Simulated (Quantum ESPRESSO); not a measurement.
# PbS (Galena): phonons by level of theory, part 2 of 4

Wanted: the same phonon run on PbS (Galena) at several levels.

Quantum ESPRESSO 7.5; DFT LDA, scalar-relativistic, plane waves, PseudoDojo norm-conserving pseudopotentials.

So far. Step 2 (A probe with smearing): A gap of 0.24 eV on this mesh is too small to trust, so smearing is kept; the start stands at -2.7 GPa. Step 4 (Ground state): The cell stands at -0.005 GPa, close enough for phonons.

The database entry behind the starting cell differs from later determinations by our own check (about 0.1 % short), so it need not match the best structure at ambient conditions.

## (5) Zone-centre response

At q = 0 one unit cell holds all displacements; symmetry groups them into irreducible representations that are solved one by one. With smeared occupations no response to a homogeneous field can be asked.

The input, ph.in:

```
phonons
&INPUTPH
  prefix       = 'x'
  outdir       = './tmp'
  fildyn       = 'g.dyn'
  tr2_ph       = 1.0d-18
  alpha_mix(1) = 0.4
  nmix_ph      = 8
/
0.000000000000 0.000000000000 0.000000000000
```

Command:

```console
$ OMP_NUM_THREADS=1 mpirun -n 4 ph.x -nk 4 -in ph.in > ph.out
```

What it wrote:

```text
[banners, grids, parts of the stress and lines that vanish by symmetry left out]
[banner, memory and clock lines left out]
Program PHONON v.7.5

     ./tmp/x.save/

     IMPORTANT: XC functional enforced from input :
     Exchange-correlation= PW
                           (   1   4   0   0   0   0   0)
     Any further DFT definition will be discarded
     Please, verify this is what you really want

     G-vector sticks info

     Reading collected, re-writing distributed wavefunctions in ./tmp/

     Number and degeneracy of irreps per q-point
       N         xq(1)         xq(2)         xq(3)   N irreps
       1   0.000000000   0.000000000   0.000000000       2
        3   3

     Calculation of q =    0.0000000   0.0000000   0.0000000

     phonons

     bravais-lattice index     =            0
     lattice parameter (alat)  =       7.8122  a.u.
     unit-cell volume          =     337.1300 (a.u.)^3
     number of atoms/cell      =            2
     number of atomic types    =            2
     kinetic-energy cut-off    =      56.0000  Ry
     charge density cut-off    =     224.0000  Ry
     convergence threshold     =      1.0E-18
     beta                      =       0.4000
     number of iterations used =            8
     Exchange-correlation= PW
                           (   1   4   0   0   0   0   0)

     celldm(1)=    7.81215  celldm(2)=    0.00000  celldm(3)=    0.00000
     celldm(4)=    0.00000  celldm(5)=    0.00000  celldm(6)=    0.00000

     crystal axes: (cart. coord. in units of alat)
               a(1) = (  0.0000  0.7071  0.7071 )
               a(2) = (  0.7071  0.0000  0.7071 )
               a(3) = (  0.7071  0.7071  0.0000 )

     reciprocal axes: (cart. coord. in units 2 pi/alat)
               b(1) = ( -0.7071  0.7071  0.7071 )
               b(2) = (  0.7071 -0.7071  0.7071 )
               b(3) = (  0.7071  0.7071 -0.7071 )

     Atoms inside the unit cell:

     Cartesian axes

     site n.  atom      mass           positions (alat units)
        1  Pb    207.2000   tau(    1) = (    0.00000    0.00000    0.00000  )
        2  S      32.0600   tau(    2) = (    0.70711    0.70711    0.70711  )

     Computing dynamical matrix for
                    q = (   0.0000000   0.0000000   0.0000000 )

     49 Sym.Ops. (with q -> -q+G )

     G cutoff =  346.2819  (  19195 G-vectors)     FFT grid: ( 40, 40, 40)

     number of k points=    47  Gaussian smearing, width (Ry)=  0.0020
                       cart. coord. in units 2pi/alat
        k(    1) = (   0.0000000   0.0000000   0.0000000), wk =   0.0020000
        k(    2) = (   0.0707107   0.0707107  -0.0707107), wk =   0.0160000
        k(    3) = (   0.1414214   0.1414214  -0.1414214), wk =   0.0160000
        [... further k-points left out ...]

     PseudoPot. # 1 for Pb read from file:
     ./pseudo/Pb.upf
     Pseudo is Norm-conserving + core correction, Zval = 14.0
     Using radial grid of 1638 points,  6 beta functions with:
                l(1) =   0
                l(2) =   0
                l(3) =   1
                l(4) =   1
                l(5) =   2
                l(6) =   2

     PseudoPot. # 2 for S  read from file:
     ./pseudo/S.upf
     Pseudo is Norm-conserving + core correction, Zval =  6.0
     Using radial grid of 1132 points,  6 beta functions with:
                l(1) =   0
                l(2) =   0
                l(3) =   1
                l(4) =   1
                l(5) =   2
                l(6) =   2

     Mode symmetry, O_h (m-3m)  point group:

     Atomic displacements:
     There are    2 irreducible representations

     Representation     1      3 modes -  To be done

     Representation     2      3 modes -  To be done

     Alpha used in Ewald sum =   2.2000

     Representation #   1 modes #   1   2   3

     Self-consistent Calculation
      iter #   1   av.it.:   6.4
      thresh= 1.000E-02 alpha_mix =  0.400 |ddv_scf|^2 =  2.047E-07
      iter #   2   av.it.:  13.2
      thresh= 4.525E-05 alpha_mix =  0.400 |ddv_scf|^2 =  7.226E-09
      iter #   3   av.it.:  13.5
      thresh= 8.501E-06 alpha_mix =  0.400 |ddv_scf|^2 =  7.837E-10
      iter #   4   av.it.:  12.9
      thresh= 2.800E-06 alpha_mix =  0.400 |ddv_scf|^2 =  8.707E-11
      iter #   5   av.it.:  13.3
      thresh= 9.331E-07 alpha_mix =  0.400 |ddv_scf|^2 =  7.256E-13
      iter #   6   av.it.:  14.2
      thresh= 8.518E-08 alpha_mix =  0.400 |ddv_scf|^2 =  5.033E-15
      iter #   7   av.it.:  13.4
      thresh= 7.094E-09 alpha_mix =  0.400 |ddv_scf|^2 =  7.653E-16
      iter #   8   av.it.:  14.4
      thresh= 2.766E-09 alpha_mix =  0.400 |ddv_scf|^2 =  1.714E-18
      iter #   9   av.it.:  14.0
      thresh= 1.309E-10 alpha_mix =  0.400 |ddv_scf|^2 =  1.185E-19

     End of self-consistent calculation

     Convergence has been achieved

     Representation #   2 modes #   4   5   6

     Self-consistent Calculation
      iter #   1   av.it.:   9.3
      thresh= 1.000E-02 alpha_mix =  0.400 |ddv_scf|^2 =  2.926E-06
      iter #   2   av.it.:  14.2
      thresh= 1.710E-04 alpha_mix =  0.400 |ddv_scf|^2 =  1.450E-08
      iter #   3   av.it.:  13.6
      thresh= 1.204E-05 alpha_mix =  0.400 |ddv_scf|^2 =  2.498E-09
      iter #   4   av.it.:  14.1
      thresh= 4.998E-06 alpha_mix =  0.400 |ddv_scf|^2 =  1.562E-10
      iter #   5   av.it.:  13.9
      thresh= 1.250E-06 alpha_mix =  0.400 |ddv_scf|^2 =  4.524E-12
      iter #   6   av.it.:  13.7
      thresh= 2.127E-07 alpha_mix =  0.400 |ddv_scf|^2 =  1.877E-14
      iter #   7   av.it.:  13.2
      thresh= 1.370E-08 alpha_mix =  0.400 |ddv_scf|^2 =  3.446E-15
      iter #   8   av.it.:  13.6
      thresh= 5.871E-09 alpha_mix =  0.400 |ddv_scf|^2 =  6.627E-18
      iter #   9   av.it.:  14.1
      thresh= 2.574E-10 alpha_mix =  0.400 |ddv_scf|^2 =  6.459E-19

     End of self-consistent calculation

     Convergence has been achieved

     Number of q in the star =    1
     List of q in the star:
          1   0.000000000   0.000000000   0.000000000

     Diagonalizing the dynamical matrix

     q = (    0.000000000   0.000000000   0.000000000 )

 **************************************************************************
     freq (    1) =      -0.039068 [THz] =      -1.303182 [cm-1]
     freq (    2) =      -0.039068 [THz] =      -1.303182 [cm-1]
     freq (    3) =      -0.039068 [THz] =      -1.303182 [cm-1]
     freq (    4) =       1.719140 [THz] =      57.344334 [cm-1]
     freq (    5) =       1.719140 [THz] =      57.344334 [cm-1]
     freq (    6) =       1.719140 [THz] =      57.344334 [cm-1]
 **************************************************************************

     Mode symmetry, O_h (m-3m)  point group:

     freq (   1-   3) =         -1.3  [cm-1]   --> T_1u G_15  G_4- I
     freq (   4-   6) =         57.3  [cm-1]   --> T_1u G_15  G_4- I
```

Elapsed: 2.5 min, on 4 MPI ranks of Intel Xeon at 2.70GHz, shared host; 10 min of CPU time.

Read from the output:

```yaml
largest_acoustic_frequency_at_the_zone_centre_before_the_sum_rule: -1.3 cm⁻¹
highest_optical_zone_centre_mode_no_lo_to_term: 57.34 cm⁻¹
lowest_optical_zone_centre_mode: 57.34 cm⁻¹
```

The acoustic modes at Γ come out as far as 1.3 cm⁻¹ from zero, where they should vanish, a small numerical error.

## (6) Modes with the sum rule

A rigid shift of the crystal must cost nothing, but grids and finite bases break this; the acoustic sum rule is imposed before the matrix is diagonalised again.

The input, dynmat.in:

```
&INPUT
  fildyn = 'g.dyn'
  asr    = 'simple'
  fileig = 'dynmat.eig'
/
```

Command:

```console
$ dynmat.x -in dynmat.in > dynmat.out
```

What it wrote:

```text
[banner, memory and clock lines left out]
Program DYNMAT v.7.5

     Reading Dynamical Matrix from file g.dyn
     ...Force constants read
     ...epsilon and Z* not read (not found on file)
     A direction for q was not specified:TO-LO splitting will be absent

     Polarizability (A^3 units)
     multiply by 1.000000 for Clausius-Mossotti correction
         0.000000    0.000000    0.000000
         0.000000    0.000000    0.000000
         0.000000    0.000000    0.000000

     IR activities are in (D/A)^2/amu units

# mode   [cm-1]    [THz]      IR
    1     -0.00   -0.0000    0.0000
    2     -0.00   -0.0000    0.0000
    3      0.00    0.0000    0.0000
    4     57.35    1.7192    0.0000
    5     57.35    1.7192    0.0000
    6     57.35    1.7192    0.0000
```

The job ended after 0.67 s (1 thread).

Numbers from this step:

* highest optical zone-centre mode (no LO-TO term): 57.35 cm⁻¹
* lowest optical zone-centre mode: 57.35 cm⁻¹

Unit eigenvectors of the mass-weighted matrix after the sum rule; no LO-TO term. Modes at Γ, with each element's share of the kinetic energy:

| mode | frequency (cm⁻¹) | symmetry | Pb % | S % |
| --- | --- | --- | --- | --- |
| 1 | 0.0 | acoustic | 87 | 13 |
| 2 | 0.0 | acoustic | 87 | 13 |
| 3 | 0.0 | acoustic | 87 | 13 |
| 4 | 57.4 | T1u | 13 | 87 |
| 5 | 57.4 | T1u | 13 | 87 |
| 6 | 57.4 | T1u | 13 | 87 |

Displacements in mode 5 (57.4 cm⁻¹), the largest set to 1:
```
Pb1  0.03 -0.01 -0.15
S2  -0.19  0.06  1.00
```

The rule moves no optical mode by more than 0.1 cm⁻¹.

## (7) Relaxation, PBE, PseudoDojo NC

Each level has its own equilibrium cell, and frequencies belong to that cell.

The potential files change with the level, under the same file names as before.

This step: DFT PBE, scalar-relativistic, plane waves, PseudoDojo norm-conserving pseudopotentials (Quantum ESPRESSO 7.5).

The input, relax.in:

```
&CONTROL
  calculation   = 'vc-relax'
  prefix        = 'x'
  outdir        = './tmp'
  pseudo_dir    = './pseudo'
  tprnfor       = .true.
  tstress       = .true.
  forc_conv_thr = 2.0d-05
  etot_conv_thr = 1.0d-07
  nstep         = 40
/
&SYSTEM
  ibrav       = 0
  nat         = 2
  ntyp        = 2
  ecutwfc     = 74
  occupations = 'smearing'
  smearing    = 'gaussian'
  degauss     = 0.002
/
&ELECTRONS
  conv_thr         = 1.0d-11
  mixing_beta      = 0.7
  electron_maxstep = 100
/
&IONS
/
&CELL
  press_conv_thr = 0.2
/
ATOMIC_SPECIES
 Pb    207.2000  Pb.upf
 S      32.0600  S.upf
CELL_PARAMETERS angstrom
     0.000000000    2.923189136    2.923189136
     2.923189136    0.000000000    2.923189136
     2.923189136    2.923189136    0.000000000
ATOMIC_POSITIONS crystal
 Pb     0.000000000   0.000000000   0.000000000
 S      0.500000000   0.500000000   0.500000000
K_POINTS automatic
 10 10 10 0 0 0
```

Command:

```console
$ OMP_NUM_THREADS=1 mpirun -n 4 pw.x -nk 4 -in relax.in > relax.out
```

What it wrote:

```text
[banners, grids, parts of the stress and lines that vanish by symmetry left out]
[banner, memory and clock lines left out]
Program PWSCF v.7.5

[...]
kinetic-energy cutoff     =      74.0000  Ry
     charge density cutoff     =     296.0000  Ry
     scf convergence threshold =      1.0E-11
[...]
energy convergence thresh.=      1.0E-07
     force convergence thresh. =      2.0E-05
     press convergence thresh. =      2.0E-01
     Exchange-correlation= PBE
                           (   1   4   3   4   0   0   0)
[...]
48 Sym. Ops., with inversion, found
[...]
number of k points=    47  Gaussian smearing, width (Ry)=  0.0020
[...]
End of self-consistent calculation
[...]
the Fermi energy is     9.5743 ev
!    total energy              =    -162.84781509 Ry
[...]
scf convergence threshold =      1.0E-13
[...]
press convergence thresh. =      2.0E-01
     Exchange-correlation= PBE
                           (   1   4   3   4   0   0   0)
[...]
48 Sym. Ops., with inversion, found
[...]
number of k points=    47  Gaussian smearing, width (Ry)=  0.0020
[...]
c_bands:  1 eigenvalues not converged
[...]
End of self-consistent calculation
[...]
the Fermi energy is     8.4476 ev
!    total energy              =    -162.85260717 Ry
[...]
convergence has been achieved in  13 iterations
[...]
atom    1 type  1   force =    -0.00000000    0.00000000    0.00000000
     atom    2 type  2   force =     0.00000000   -0.00000000   -0.00000000
     Total force =     0.000000     Total SCF correction =     0.000000
[...]
total   stress  (Ry/bohr**3)                   (kbar)     P=       -0.03
[...]
XML data file, charge density, pseudopotentials, collected wavefunctions
```

It took 98 s on 4 MPI ranks; 6.5 min of CPU time.

Relaxation path:

| step | energy less that of the first step (eV) | largest force (eV/Å) | pressure (GPa) | volume (Å³) |
| --- | --- | --- | --- | --- |
| 1 | 0.0000 | 0.0000 | 5.22 | 49.96 |
| 2 | -0.0357 | 0.0000 | 3.35 | 51.30 |
| 3 | -0.0584 | 0.0000 | 1.52 | 52.80 |
| 4 | -0.0651 | 0.0000 | 0.13 | 54.13 |
| 5 | -0.0652 | 0.0000 | 0.01 | 54.25 |
| 6 | -0.0652 | 0.0000 | 0.00 | 54.26 |
| 7 | -0.0652 | 0.0000 | 0.00 | 54.26 |

| conventional cell, symmetrised | before | after | change |
| --- | --- | --- | --- |
| a (Å) | 5.846 | 6.010 | +2.8 % |
| b (Å) | 5.846 | 6.010 | +2.8 % |
| c (Å) | 5.846 | 6.010 | +2.8 % |
| volume (Å³/atom) | 24.98 | 27.13 | +8.6 % |

The relaxed structure:

```cif
data_structure
_symmetry_space_group_name_H-M 'P 1'
_symmetry_Int_Tables_number 1
_cell_length_a 4.2494
_cell_length_b 4.2494
_cell_length_c 4.2494
_cell_angle_alpha 60.000
_cell_angle_beta 60.000
_cell_angle_gamma 60.000
_cell_volume 54.26
loop_
_atom_site_label
_atom_site_type_symbol
_atom_site_fract_x
_atom_site_fract_y
_atom_site_fract_z
_atom_site_occupancy
Pb1 Pb 0.00000 0.00000 0.00000 1
S2 S 0.50000 0.50000 0.50000 1
```

Read from the output:

```yaml
volume_per_atom: 27.13 Å³
pressure: -0.003000 GPa
gap_on_the_k_mesh: 0.5040 eV
```

The volume changes by +8.6 % from the cell with which this run began.

## (8) Ground state, PBE, PseudoDojo NC

The input, scf.in:

```
&CONTROL
  calculation = 'scf'
  prefix      = 'x'
  outdir      = './tmp'
  pseudo_dir  = './pseudo'
  tprnfor     = .true.
  tstress     = .true.
/
&SYSTEM
  ibrav       = 0
  nat         = 2
  ntyp        = 2
  ecutwfc     = 62.0
  occupations = 'smearing'
  smearing    = 'gaussian'
  degauss     = 0.002
/
&ELECTRONS
  conv_thr         = 1.0d-12
  mixing_beta      = 0.7
  electron_maxstep = 100
/
ATOMIC_SPECIES
 Pb    207.2000  Pb.upf
 S      32.0600  S.upf
CELL_PARAMETERS angstrom
     0.000000000    3.004782118    3.004782118
     3.004782118    0.000000000    3.004782118
     3.004782118    3.004782118    0.000000000
ATOMIC_POSITIONS crystal
 Pb     0.000000000   0.000000000   0.000000000
 S      0.500000000   0.500000000   0.500000000
K_POINTS automatic
 10 10 10 0 0 0
```

Command:

```console
$ OMP_NUM_THREADS=1 mpirun -n 4 pw.x -nk 4 -in scf.in > scf.out
```

What it wrote:

```text
[banners, grids, parts of the stress and lines that vanish by symmetry left out]
[banner, memory and clock lines left out]
Program PWSCF v.7.5

[...]
kinetic-energy cutoff     =      62.0000  Ry
     charge density cutoff     =     248.0000  Ry
     scf convergence threshold =      1.0E-12
[...]
Exchange-correlation= PBE
                           (   1   4   3   4   0   0   0)
[...]
48 Sym. Ops., with inversion, found
[...]
number of k points=    47  Gaussian smearing, width (Ry)=  0.0020
[...]
End of self-consistent calculation
[...]
the Fermi energy is     8.4476 ev
!    total energy              =    -162.85259151 Ry
[...]
convergence has been achieved in  13 iterations
[...]
atom    1 type  1   force =    -0.00000000   -0.00000000    0.00000000
     atom    2 type  2   force =     0.00000000    0.00000000   -0.00000000
     Total force =     0.000000     Total SCF correction =     0.000000
[...]
total   stress  (Ry/bohr**3)                   (kbar)     P=       -0.06
[...]
XML data file, charge density, pseudopotentials, collected wavefunctions
```

Run time: 15 s. Hardware: 4 MPI ranks.

Numbers from this step:

| Property | Result |
| --- | --- |
| pressure | -0.006000 GPa |

## (9) Self-consistent run for the response, PBE, PseudoDojo NC

Changes to scf.in since step 8:

```diff
@@ -13,5 +13,4 @@
   ecutwfc     = 62.0
-  occupations = 'smearing'
-  smearing    = 'gaussian'
-  degauss     = 0.002
+  occupations = 'fixed'
+  nbnd        = 12
 /
```

What it wrote:

```text
[banners, grids, parts of the stress and lines that vanish by symmetry left out]
[banner, memory and clock lines left out]
Program PWSCF v.7.5

[...]
kinetic-energy cutoff     =      62.0000  Ry
     charge density cutoff     =     248.0000  Ry
     scf convergence threshold =      1.0E-12
[...]
Exchange-correlation= PBE
                           (   1   4   3   4   0   0   0)
[...]
48 Sym. Ops., with inversion, found
[...]
number of k points=    47
[...]
End of self-consistent calculation
[...]
highest occupied, lowest unoccupied level (ev):     8.0514    8.5554
!    total energy              =    -162.85259151 Ry
[...]
convergence has been achieved in  13 iterations
[...]
atom    1 type  1   force =     0.00000000    0.00000000   -0.00000000
     atom    2 type  2   force =    -0.00000000    0.00000000    0.00000000
     Total force =     0.000000     Total SCF correction =     0.000000
[...]
total   stress  (Ry/bohr**3)                   (kbar)     P=       -0.06
[...]
XML data file, charge density, pseudopotentials, collected wavefunctions
```

The job ended after 15 s (4 MPI ranks).

## (10) Linear response at Γ, PBE, PseudoDojo NC

It starts from a fresh copy of the ground state of step 9.

The input, ph.in:

```
phonons
&INPUTPH
  prefix = 'x'
  outdir = './tmp'
  fildyn = 'g.dyn'
  tr2_ph = 1.0d-18
  epsil  = .true.
/
0.000000000000 0.000000000000 0.000000000000
```

Command:

```console
$ OMP_NUM_THREADS=1 mpirun -n 4 ph.x -nk 4 -in ph.in > ph.out
```

What it wrote:

```text
[banners, grids, parts of the stress and lines that vanish by symmetry left out]
[banner, memory and clock lines left out]
Program PHONON v.7.5

[...]
Exchange-correlation= PBE
                           (   1   4   3   4   0   0   0)
[...]
kinetic-energy cut-off    =      62.0000  Ry
     charge density cut-off    =     248.0000  Ry
     convergence threshold     =      1.0E-18
[...]
Exchange-correlation= PBE
                           (   1   4   3   4   0   0   0)
[...]
q = (   0.0000000   0.0000000   0.0000000 )
     49 Sym.Ops. (with q -> -q+G )
     G cutoff =  405.0845  (  24045 G-vectors)     FFT grid: ( 45, 45, 45)
     number of k points=    47
[...]
Mode symmetry, O_h (m-3m)  point group:
[...]
Dielectric constant
[...]
End of electric fields calculation
          Dielectric constant in cartesian axis
          (      16.382555060       0.000000000       0.000000000 )
[...]
Ey  (       -0.00000        4.29578       -0.00000 )
      Ez  (        0.00000       -0.00000        4.29578 )
           atom    2  S     Mean Z*:       -4.29010
      Ex  (       -4.29010        0.00000        0.00000 )
      Ey  (        0.00000       -4.29010        0.00000 )
      Ez  (        0.00000        0.00000       -4.29010 )
          Effective charges Sum: Mean:        0.00569
[...]
Effective charges (d Force / dE) in cartesian axis with asr applied:
           atom    1  Pb    Mean Z*:        4.29294
[...]
atom    2  S     Mean Z*:       -4.29294
[...]
q = (    0.000000000   0.000000000   0.000000000 )
[...]
freq (    1) =      -0.038847 [THz] =      -1.295803 [cm-1]
     freq (    2) =      -0.038847 [THz] =      -1.295803 [cm-1]
     freq (    3) =      -0.038847 [THz] =      -1.295803 [cm-1]
     freq (    4) =       1.433011 [THz] =      47.800099 [cm-1]
     freq (    5) =       1.433011 [THz] =      47.800099 [cm-1]
     freq (    6) =       1.433011 [THz] =      47.800099 [cm-1]
[...]
Mode symmetry, O_h (m-3m)  point group:
     freq (   1-   3) =         -1.3  [cm-1]   --> T_1u G_15  G_4- I
     freq (   4-   6) =         47.8  [cm-1]   --> T_1u G_15  G_4- I
```

It took 4.4 min on 4 MPI ranks.

Numbers from this step:

| Item | Value |
| --- | --- |
| miss of the charge sum rule | 0.005680 e |
| highest optical zone-centre mode (no LO-TO term) | 47.8 cm⁻¹ |
| lowest optical zone-centre mode | 47.8 cm⁻¹ |
| mean high-frequency dielectric constant | 16.38 |
| largest Born charge in size (third of the trace) | 4.296 e |

Born charge (rows field, columns displacement), before the sum rule (e), principal values of the symmetric part by kind of site:

| atom | atoms with these values | low | middle | high | mean |
| --- | --- | --- | --- | --- | --- |
| Pb1 | 1 | 4.30 | 4.30 | 4.30 | 4.30 |
| S2 | 1 | -4.29 | -4.29 | -4.29 | -4.29 |

In full for S2:

```
-4.29  0.00  0.00
 0.00 -4.29  0.00
 0.00  0.00 -4.29
```

The acoustic modes at Γ come out as far as 1.3 cm⁻¹ from zero, where they should vanish, a small numerical error; the Born charges miss their sum rule by 0.0057 e, which is good.

[end of part 2 of 4]

[Host names and launcher messages were left out of these logs when they were recorded.]

[Logs are printed without paths, hosts, clocks, repeated set-up lines and the standing remarks that a program may print on its own settings, such as how far it seeks lower states.]

[Hosts, paths, dates, database ids (printed as entryN), source tags and the programs' standing remarks are cut or masked in the printed files.]
